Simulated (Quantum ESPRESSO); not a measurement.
## Collinear magnetic orders of CaMn2As2 with Quantum ESPRESSO

Aim: find out which collinear order of CaMn2As2 costs least.

Program: Quantum ESPRESSO 7.5. Level of theory: PBE; plane waves with GBRV 1.5 PBE potentials, no spin-orbit coupling. Results are calculated unless marked as measured.

This is a report of a sequence of runs, with most program output left out.

**1. Set-up**

The structure is trigonal, space group P-3m1 (No. 164). The conventional cell has a = 4.000 Å, b = 4.000 Å, c = 6.996 Å, α = 90.00°, β = 90.00°, γ = 120.00°. Ca has 6 As at 2.99 Å nearest. Nearest to Mn lie 4 As at 2.41 to 2.44 Å. Nearest to As lie 4 Mn at 2.41 to 2.44 Å and 3 Ca at 2.99 Å. Farther neighbours are not listed.

The cell comes from Materials Project 2023-11-01, a database of computed structures, and need not be the stable phase.

**2. Run 1, typed as ferro ++**

The signs are those of the starting moments on the seeded atoms, the atoms that are given a moment.

Input file pw.in:

```
&CONTROL
  calculation = 'scf'
  prefix = 'pwscf'
  outdir = './tmp'
  pseudo_dir = './pseudo'
  disk_io = 'nowf'
  tprnfor = .true.
  tstress = .true.
/
&SYSTEM
  ibrav = 0
  celldm(1) = 8
  nat = 5
  ntyp = 3
  ecutwfc = 40
  ecutrho = 280
  nbnd = 38
  occupations = 'smearing'
  smearing = 'fd'
  degauss = 0.00999582
  nspin = 2
  starting_magnetization(1) = 0
  starting_magnetization(2) = 0.2333
  starting_magnetization(3) = 0
/
&ELECTRONS
  conv_thr = 1d-08
  electron_maxstep = 150
  mixing_beta = 0.3
/
ATOMIC_SPECIES
Ca     40.0780 ca_pbe_v1.uspp.F.UPF
Mn     54.9380 mn_pbe_v1.5.uspp.F.UPF
As     74.9216 as_pbe_v1.uspp.F.UPF
CELL_PARAMETERS alat
   0.9449428353769    0.0000000000000    0.0000000000000
  -0.4724714177002    0.8183445005569    0.0000000000000
   0.0000000000000    0.0000000000000    1.6524556556542
ATOMIC_POSITIONS crystal
Ca      0.0000000000    0.0000000000    0.0000000000
Mn      0.3333333300    0.6666666700    0.6158690000
Mn      0.6666666700    0.3333333300    0.3841310000
As      0.6666666700    0.3333333300    0.7290990000
As      0.3333333300    0.6666666700    0.2709010000
K_POINTS automatic
8 8 4 0 0 0
```

The run is started by

```bash
$ OMP_NUM_THREADS=1 mpirun -n 2 pw.x -nk 2 -in pw.in > pw.out
```

Elapsed: 94 s, on 2 MPI ranks of Arm Neoverse V2, shared host; peak memory 0.44 GiB; 3.1 min of CPU time.

Spin moment in the atom's sphere by atom:

```csv
atom,spin moment in the atom's sphere (μB)
Ca1,0.00
Mn2,2.58
Mn3,2.58
As4,-0.09
As5,-0.09
```

Numbers from this step:

```
smearing term TS       : 0.2414 eV
pressure               : 0.4528 GPa
magnetization          : 5.374 μB
absolute magnetization : 5.966 μB
final state            : ferromagnetic
```

Spin density in the ac plane at fractional y = 0.333, with atoms of Mn and As within 0.2 Å of it.

Ten even steps from '0' (-0.1 e/Å³) to '9' (4.0 e/Å³), each cell a mean:
```
00000000000000
00000000000000
00000000000000
00000000000000
00000000000000
00000000000000
00000000000000
00000000000000
00000000000000
00000000000000
00000000000000
00000000000000
00000000131000
00000001474100
00000002898200
00000001474100
00000000121000
00000000000000
00000000000000
00000000000000
00000000000000
00000000000000
00000000000000
00000000000000
```
Columns run along a (4.0 Å), rows up along c (7.0 Å). Atoms in or near the plane, at fractional coordinates: Mn at (0.67, 0.38), As at (0.67, 0.73).

Valence density in the ac plane at fractional y = 0.333, with atoms of Mn and As within 0.2 Å of it. It is the smooth field of the valence electrons, not physical close to the nuclei.

Values in e/Å³, 24 rows by 14 columns, each cell a mean:
```
 0  0  0  0  0  0  0  0  0  0  0  0  0  0
 0  0  0  0  0  0  0  0  0  0  0  0  0  0
 0  0  0  0  0  0  0  0  0  0  0  0  0  0
 0  0  0  0  0  0  0  0  1  1  1  0  0  0
 0  0  0  0  0  0  0  1  0  0  0  1  0  0
 0  0  0  0  0  0  1  0  0  1  0  0  1  0
 0  0  0  0  0  0  1  0  1  2  1  0  1  0
 0  0  0  0  0  0  1  1  0  0  0  1  1  0
 0  0  0  0  0  0  0  1  1  1  1  1  0  0
 0  0  0  0  0  0  0  0  1  1  1  0  0  0
 0  0  0  0  0  0  0  0  0  0  0  0  0  0
 0  0  0  0  0  0  0  0  1  1  1  0  0  0
 0  0  0  0  0  0  0  1  4  6  4  1  0  0
 0  0  0  0  0  0  1  3 13 16 12  3  1  0
 0  0  0  0  0  0  1  5 17 11 17  5  1  0
 0  0  0  0  0  0  1  3 12 16 12  3  1  0
 0  0  0  0  0  0  0  1  2  4  2  1  0  0
 0  0  0  0  0  0  0  0  1  1  1  0  0  0
 0  0  0  0  0  0  0  0  0  0  0  0  0  0
 0  0  0  0  0  0  0  0  0  0  0  0  0  0
 0  0  0  0  0  0  0  0  0  0  0  0  0  0
 0  0  0  0  0  0  0  0  0  0  0  0  0  0
 0  0  0  0  0  0  0  0  0  0  0  0  0  0
 0  0  0  0  0  0  0  0  0  0  0  0  0  0
```
Columns run along a (4.0 Å), rows up along c (7.0 Å). Atoms in or near the plane, at fractional coordinates: Mn at (0.67, 0.38), As at (0.67, 0.73).

**3. Start 2: antiferro +−**

pw.in: that of step 2 with these lines changed.

```diff
@@ -13,6 +13,6 @@
   nat = 5
-  ntyp = 3
+  ntyp = 4
   ecutwfc = 40
   ecutrho = 280
-  nbnd = 38
+  nbnd = 34
   occupations = 'smearing'
@@ -23,3 +23,4 @@
   starting_magnetization(2) = 0.2333
-  starting_magnetization(3) = 0
+  starting_magnetization(3) = -0.2333
+  starting_magnetization(4) = 0
 /
@@ -32,3 +33,4 @@
 Ca     40.0780 ca_pbe_v1.uspp.F.UPF
-Mn     54.9380 mn_pbe_v1.5.uspp.F.UPF
+Mn1    54.9380 mn_pbe_v1.5.uspp.F.UPF
+Mn2    54.9380 mn_pbe_v1.5.uspp.F.UPF
 As     74.9216 as_pbe_v1.uspp.F.UPF
@@ -40,4 +42,4 @@
 Ca      0.0000000000    0.0000000000    0.0000000000
-Mn      0.3333333300    0.6666666700    0.6158690000
-Mn      0.6666666700    0.3333333300    0.3841310000
+Mn1     0.3333333300    0.6666666700    0.6158690000
+Mn2     0.6666666700    0.3333333300    0.3841310000
 As      0.6666666700    0.3333333300    0.7290990000
```

Elapsed: 96 s, on 2 MPI ranks; peak memory 0.43 GiB; 3.2 min of CPU time.

Spin moment in the atom's sphere by atom:

```csv
atom,spin moment in the atom's sphere (μB)
Ca1,0.00
Mn2,3.16
Mn3,-3.16
As4,-0.02
As5,0.02
```

This step gave:

```yaml
smearing_term_ts: 0.1486 eV
pressure: 4.672 GPa
magnetization: 0 μB
absolute_magnetization: 7.307 μB
final_state: antiferromagnetic
```

Spin density in the ac plane at fractional y = 0.333, with atoms of Mn and As within 0.2 Å of it.

Ten even steps from '_' (-4.9 e/Å³) to '@' (0.1 e/Å³), each cell a mean:
```
@@@@@@@@@@@@@@@@@@@@@@@@@@@@
@@@@@@@@@@@@@@@@@@@@@@@@@@@@
@@@@@@@@@@@@@@@@@@@@@@@@@@@@
@@@@@@@@@@@@@@@@@@@@@@@@@@@@
@@@@@@@@@@@@@@@@@@@@@@@@@@@@
@@@@@@@@@@@@@@@@@@@@@@@@@@@@
@@@@@@@@@@@@@@@@@@@@@@@@@@@@
@@@@@@@@@@@@@@@@@@@@@@@@@@@@
@@@@@@@@@@@@@@@@@@@@@@@@@@@@
@@@@@@@@@@@@@@@@@@@@@@@@@@@@
@@@@@@@@@@@@@@@@@@@@@@@@@@@@
@@@@@@@@@@@@@@@@@@@@@@@@@@@@
@@@@@@@@@@@@@@@@%%##%%@@@@@@
@@@@@@@@@@@@@@%%==::==%%@@@@
@@@@@@@@@@@@@@##..__::##@@@@
@@@@@@@@@@@@@@%%==--++%%@@@@
@@@@@@@@@@@@@@@@%%%%%%@@@@@@
@@@@@@@@@@@@@@@@@@@@@@@@@@@@
@@@@@@@@@@@@@@@@@@@@@@@@@@@@
@@@@@@@@@@@@@@@@@@@@@@@@@@@@
@@@@@@@@@@@@@@@@@@@@@@@@@@@@
@@@@@@@@@@@@@@@@@@@@@@@@@@@@
@@@@@@@@@@@@@@@@@@@@@@@@@@@@
@@@@@@@@@@@@@@@@@@@@@@@@@@@@
```
Columns run along a (4.0 Å), rows up along c (7.0 Å). Atoms in or near the plane, at fractional coordinates: Mn at (0.67, 0.38), As at (0.67, 0.73).

Valence density in the ac plane at fractional y = 0.333, with atoms of Mn and As within 0.2 Å of it. It is the smooth field of the valence electrons, not physical close to the nuclei.

Values in e/Å³, 24 rows by 14 columns, each cell a mean:
```
 0  0  0  0  0  0  0  0  0  0  0  0  0  0
 0  0  0  0  0  0  0  0  0  0  0  0  0  0
 0  0  0  0  0  0  0  0  0  0  0  0  0  0
 0  0  0  0  0  0  0  0  1  1  1  0  0  0
 0  0  0  0  0  0  0  1  0  0  0  1  0  0
 0  0  0  0  0  0  1  0  0  1  0  0  1  0
 0  0  0  0  0  0  1  0  1  2  1  0  1  0
 0  0  0  0  0  0  1  1  0  0  0  1  1  0
 0  0  0  0  0  0  0  1  1  1  1  1  0  0
 0  0  0  0  0  0  0  0  1  1  1  0  0  0
 0  0  0  0  0  0  0  0  0  0  0  0  0  0
 0  0  0  0  0  0  0  0  1  1  1  0  0  0
 0  0  0  0  0  0  0  1  4  6  4  1  0  0
 0  0  0  0  0  0  1  3 13 17 12  3  1  0
 0  0  0  0  0  0  1  5 17 11 17  5  1  0
 0  0  0  0  0  0  1  3 12 16 12  3  1  0
 0  0  0  0  0  0  0  1  3  4  2  1  0  0
 0  0  0  0  0  0  0  0  1  1  1  0  0  0
 0  0  0  0  0  0  0  0  0  0  0  0  0  0
 0  0  0  0  0  0  0  0  0  0  0  0  0  0
 0  0  0  0  0  0  0  0  0  0  0  0  0  0
 0  0  0  0  0  0  0  0  0  0  0  0  0  0
 0  0  0  0  0  0  0  0  0  0  0  0  0  0
 0  0  0  0  0  0  0  0  0  0  0  0  0  0
```
Columns run along a (4.0 Å), rows up along c (7.0 Å). Atoms in or near the plane, at fractional coordinates: Mn at (0.67, 0.38), As at (0.67, 0.73).

**4. Run 3, typed as no spin polarisation**

pw.in: that of step 3 with these lines changed.

```diff
@@ -13,3 +13,3 @@
   nat = 5
-  ntyp = 4
+  ntyp = 3
   ecutwfc = 40
@@ -20,7 +20,2 @@
   degauss = 0.00999582
-  nspin = 2
-  starting_magnetization(1) = 0
-  starting_magnetization(2) = 0.2333
-  starting_magnetization(3) = -0.2333
-  starting_magnetization(4) = 0
 /
@@ -33,4 +28,3 @@
 Ca     40.0780 ca_pbe_v1.uspp.F.UPF
-Mn1    54.9380 mn_pbe_v1.5.uspp.F.UPF
-Mn2    54.9380 mn_pbe_v1.5.uspp.F.UPF
+Mn     54.9380 mn_pbe_v1.5.uspp.F.UPF
 As     74.9216 as_pbe_v1.uspp.F.UPF
@@ -42,4 +36,4 @@
 Ca      0.0000000000    0.0000000000    0.0000000000
-Mn1     0.3333333300    0.6666666700    0.6158690000
-Mn2     0.6666666700    0.3333333300    0.3841310000
+Mn      0.3333333300    0.6666666700    0.6158690000
+Mn      0.6666666700    0.3333333300    0.3841310000
 As      0.6666666700    0.3333333300    0.7290990000
```

Run time: 43 s. Hardware: 2 MPI ranks; peak memory 0.35 GiB; 86 s of CPU time.

Read from the output:

* smearing term TS: 0.4646 eV
* pressure: -6.420 GPa
* final state: non-magnetic (no spin polarisation)

**5. Ranking**

An order is kept where moments of 0.15 μB or more survive with the typed signs; meshes match where a doubled cell samples the same k points as the first cell.

Orders:

```csv
start,final state,typed order kept,energy over the lowest (meV a seeded atom),largest site moment (μB),net moment (μB a cell of the first run),mesh matched,CPU time (s)
ferro ++,ferromagnetic,yes,196.1,2.578,5.374,yes,188.2
antiferro +-,antiferromagnetic,yes,0,3.164,0,yes,192.2
no spin polarisation,non-magnetic,-,620.4,0,0,yes,86.23
```

**6. Results**

- lowest state found: antiferromagnetic (from antiferro +-)
- largest site moment: 3.16 μB
- next state with moments: ferromagnetic, 196 meV a seeded atom higher
- state without moments: 620 meV a seeded atom higher

What this shows: Only these 3 starts were compared; other wavevectors, canted and longer-period orders were not. Energies are free energies at an electronic temperature of 1580 K, which lowers moments and differences where the moments are itinerant.

[Logs and program files are shortened in this print: banners, set-up blocks, solver, clock and traceback lines can be left out without a mark of their own.]

[Logs are printed without paths, hosts, clocks, repeated set-up lines and the standing remarks that a program may print on its own settings, such as how far it seeks lower states.]

[Hosts, paths, dates, database ids (printed as entryN), source tags and the programs' standing remarks are cut or masked in the printed files.]

[Where a cell is said to come from a database of computed structures, the database is the Materials Project.]
